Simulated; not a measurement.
# Na2H2Pd (model structure): convergence and level of theory in optics

How far do the settings move the optical read-outs of Na2H2Pd (model structure)? The cell was made here by substitution or stacking, whether or not such a phase is known.

Method: DFT, PBE, plane-wave PAW, default files, scalar-relativistic, independent-particle optical response without local fields.

Most raw output is cut from this account.

### Step 1. The starting structure

The cell holds 5 atoms: 1 Pd, 2 Na and 2 H. Its edges and angles: a = 3.540 Å, b = 5.006 Å, c = 31.490 Å, α = 90.0°, β = 90.0°, γ = 45.0°. All Li replaced by Na in a single layer of Li2H2Pd. Vacuum lies along c. The height across the vacuum is the one that the program set for its solve, not the one typed.

### Step 2. Relaxation

The structure was built or cut out here, so it is relaxed before any spectrum is computed.

This step: DFT, PBE, plane-wave PAW, default files, scalar-relativistic, relaxation.

File input.yaml:

```yaml
crystal:
  lattice:
    - [3.53967735, 0.0, 0.0]
    - [3.53967735, 3.53967735, 0.0]
    - [0.0, 0.0, 19.34437535]
  atoms:
    - { symbol: Pd, position: [0.0, 0.0, 0.5] }
    - { symbol: Na, position: [0.0, 0.5, 0.41167298] }
    - { symbol: Na, position: [0.0, 0.5, 0.58832702] }
    - { symbol: H, position: [0.0, 0.0, 0.40061882] }
    - { symbol: H, position: [0.0, 0.0, 0.59938118] }
  periodic: [true, true, false]
kpoints:
  mp_grid: { grid: [11, 11, 1] }
scf:
  occupations: { method: fermi_dirac, width: 0.05 }
hamiltonian:
  xc: pbe
  pseudopotentials: { kind: paw }
output:
  forces: true
  stress: true
relax:
  f_tol: 0.02
  max_steps: 50
  cell: {}
```

Command:

```console
$ dft run input.yaml --threads 4 --pin off --max-ram 8192MiB --backend cpu --events-out ev --progress --plain --runs-dir out
```

The job ended after 14 s (4 threads of Intel Xeon 6975P-C (Granite Rapids), shared host; peak memory 0.81 GiB; 48 s of CPU time).

With the open boundary the program solves in a cell lengthened to 31.5 Å along the normal; volumes below are of that cell.

Relaxation path:

```tsv
step	energy less that of the first step (eV)	largest force component (eV/Å)	volume (Å³)
1	0.0000	1.1625	394.55
2	-0.3211	0.2103	392.73
3	-0.2900	0.4080	394.58
4	-0.3404	0.0726	393.14
5	-0.3419	0.0341	392.71
6	-0.3421	0.0031	392.46
7*	-0.3419	0.0031	392.46
```

Relaxation steps marked * repeat the geometry before them on a plane-wave basis chosen anew for their cell, so energy and pressure can jump there. Relaxation step 3 was tried and not accepted.

Forces are held to the 16 operations that the run works with; a distortion that breaks them can't arise in this run.

```tsv
cell as run	before	after	change
a (Å)	3.540	3.530	-0.3 %
b (Å)	5.006	4.993	-0.3 %
```

The atoms that moved most (Å, along periodic axes as changes of fractional coordinates times the final cell, across vacuum about the mean position):

```tsv
atom	dx	dy	dz	length
H5	0.000	0.000	-0.222	0.222
H4	0.000	0.000	0.222	0.222
Na3	0.000	0.000	-0.129	0.129
Na2	0.000	0.000	0.129	0.129
```

Final coordinates:

```xyz
5
Lattice="3.5303 0.0000 0.0000 3.5303 3.5303 0.0000 0.0000 0.0000 31.4899" Properties=species:S:1:pos:R:3
Pd    0.0000    0.0000    9.6722
Na    1.7652    1.7652    8.0926
Na    1.7652    1.7652   11.2518
H     0.0000    0.0000    7.9715
H     0.0000    0.0000   11.3729
```

The relaxation ends with a largest force component of 0.0031 eV/Å.

### Step 3. Spectrum

With the density converged, the vertical transitions are summed over the zone.

This step: DFT, PBE, plane-wave PAW, default files, scalar-relativistic, independent-particle optical response without local fields.

File input.yaml:

```yaml
crystal:
  lattice:
    - [3.5303208313, 0.0, 0.0]
    - [3.5303208313, 3.5303208313, 0.0]
    - [0.0, 0.0, 18.4]
  atoms:
    - { symbol: Pd, position: [0.0, 0.0, 0.5] }
    - { symbol: Na, position: [0.0, 0.5, 0.414150887] }
    - { symbol: Na, position: [0.0, 0.5, 0.585849113] }
    - { symbol: H, position: [0.0, 0.0, 0.4075708304] }
    - { symbol: H, position: [0.0, 0.0, 0.5924291696] }
kpoints:
  mp_grid: { grid: [14, 14, 1] }
scf:
  occupations: { method: fermi_dirac, width: 0.05 }
hamiltonian:
  xc: pbe
  pseudopotentials: { kind: paw }
output:
  optics:
    e_range: [0, 15]
    de: 0.05
    sigma: 0.1
    drude_damping: 0.1
    nscf_kmesh: { grid: [20, 20, 1] }
    bands: { spectra_wanted_up_to: 15 }
```

It took 41 s on 4 threads; peak memory 2.5 GiB; 2.6 min of CPU time.

Read-outs, printed or worked out from the files:

* strongest absorbance peak: 5.958 eV
* peak absorbance: 7.785 %
* bands summed: 82
* spectra valid up to: 22.11 eV
* program's estimate of the k-sum error in Im epsilon: 0.33 %
* electrons in the f-sum: 13.28

The absorbance of the free sheet, E ∥ x or y has structure finer than the step of the table below, so its rows give means over 0.25 eV, whole bins alone (the curve runs from 0.3 to 15 eV). Peaks (eV: height): 1.600: 7.68, 5.950: 7.77, 7.800: 5.23, 10.500: 5.74.

The absorbance of the free sheet, E ∥ x or y by photon energy; means over each step:

photon energy (eV), absorbance of the free sheet, E ∥ x or y (%) and a bar from the least value:
```
     0.50       2.49 #######
     0.75       5.06 #####################
     1.00       5.56 #######################
     1.25       5.75 ########################
     1.50       6.83 ##############################
     1.75       5.79 #########################
     2.00       3.36 ############
     2.25       2.49 #######
     2.50       2.03 #####
     2.75       1.90 ####
     3.00       2.19 ######
     3.25       2.01 #####
     3.50       1.81 ####
     3.75       1.78 ###
     4.00       1.43 ##
     4.25       1.13 
     4.50       1.15 
     4.75       1.17 
     5.00       1.21 
     5.25       1.24 #
     5.50       1.25 #
     5.75       2.82 #########
     6.00       6.69 #############################
     6.25       4.47 ##################
     6.50       3.69 #############
     6.75       3.25 ###########
     7.00       3.10 ##########
     7.25       3.97 ###############
     7.50       4.46 ##################
     7.75       4.92 ####################
     8.00       3.93 ###############
     8.25       3.53 #############
     8.50       3.80 ##############
     8.75       4.10 ################
     9.00       4.57 ##################
     9.25       4.91 ####################
     9.50       4.87 ####################
     9.75       4.60 ##################
    10.00       4.70 ###################
    10.25       4.85 ####################
    10.50       5.55 #######################
    10.75       5.20 #####################
    11.00       5.00 ####################
    11.25       4.80 ###################
    11.50       3.59 #############
    11.75       3.08 ##########
    12.00       2.98 ##########
    12.25       2.92 #########
    12.50       3.03 ##########
    12.75       2.83 #########
    13.00       2.97 ##########
    13.25       3.04 ##########
    13.50       2.95 ##########
    13.75       2.99 ##########
    14.00       2.80 #########
    14.25       2.72 ########
    14.50       2.86 #########
    14.75       3.20 ###########
```

### Step 4. Functional r2SCAN

r2SCAN is a meta-GGA; through the kinetic-energy density it tends to open gaps somewhat over a GGA.

This step: DFT, r2SCAN, plane-wave PAW, default files, scalar-relativistic, independent-particle optical response without local fields.

Changes to input.yaml since step 3:

```diff
@@ -16,3 +16,3 @@
 hamiltonian:
-  xc: pbe
+  xc: r2scan
   pseudopotentials: { kind: paw }
```

Elapsed: 88 s, on 4 threads; peak memory 3.3 GiB.

This step gave:

| Property | Result |
| --- | --- |
| strongest absorbance peak | 1.839 eV |
| peak absorbance | 9.255 % |
| spectra valid up to | 22.76 eV |
| program's estimate of the k-sum error in Im epsilon | 0.25 % |
| electrons in the f-sum | 13.56 |

The absorbance of the free sheet has structure finer than the step of the table below, so its rows give means over 0.5 eV, whole bins alone (the curve runs from 0.3 to 15 eV). Peaks (eV: height): base run 1.60: 7.68, 5.95: 7.77, 7.80: 5.23, 10.50: 5.74; functional r2SCAN 1.85: 9.23, 6.65: 7.43, 8.35: 5.29, 11.25: 5.86.

The runs together. Table of absorbance of the free sheet by photon energy; means over each step:

```tsv
photon energy (eV)	base run (%)	functional r2SCAN (%)
1.0	5.55	5.60
1.5	6.61	6.13
2.0	3.54	6.45
2.5	2.08	2.87
3.0	2.10	2.06
3.5	1.85	2.17
4.0	1.42	1.75
4.5	1.13	1.13
5.0	1.21	1.04
5.5	1.35	1.00
6.0	5.54	1.24
6.5	3.72	4.30
7.0	3.26	4.33
7.5	4.46	3.55
8.0	4.09	4.01
8.5	3.80	4.60
9.0	4.57	3.98
9.5	4.82	4.46
10.0	4.68	5.04
10.5	5.35	4.80
11.0	5.01	5.19
11.5	3.75	5.29
12.0	2.97	4.74
12.5	2.96	3.15
13.0	2.95	3.08
13.5	2.99	2.96
14.0	2.81	3.09
14.5	2.87	3.05
```

The strongest peak, at 5.96 eV before, now lies at 1.84 eV, at 2.1 times the base run's time.

### Step 5. Summary of results

```
strongest absorbance peak : 5.96 eV
peak absorbance           : 7.79 %
```

In words: In the base run the highest peak of the absorbance, the carriers’ rise at the lowest energies apart, is 7.8 % of normally incident light, at 5.96 eV (E ∥ x, up to 15 eV). The carriers' damping of 0.1 eV is typed, not computed; it shapes the response at the lowest energies. In the base run the cell is 18.4 Å high, and the in-plane polarisability is (ε − 1) times that height over 4π; a run in another cell uses its own height. The Fermi-Dirac width of 0.05 eV acts as an electron temperature of 580 K in the carriers' term.

[Logs are printed without paths, hosts, clocks, repeated set-up lines and the standing remarks that a program may print on its own settings, such as how far it seeks lower states.]

[Hosts, paths, dates, database ids (printed as entryN), source tags and the programs' standing remarks are cut or masked in the printed files.]
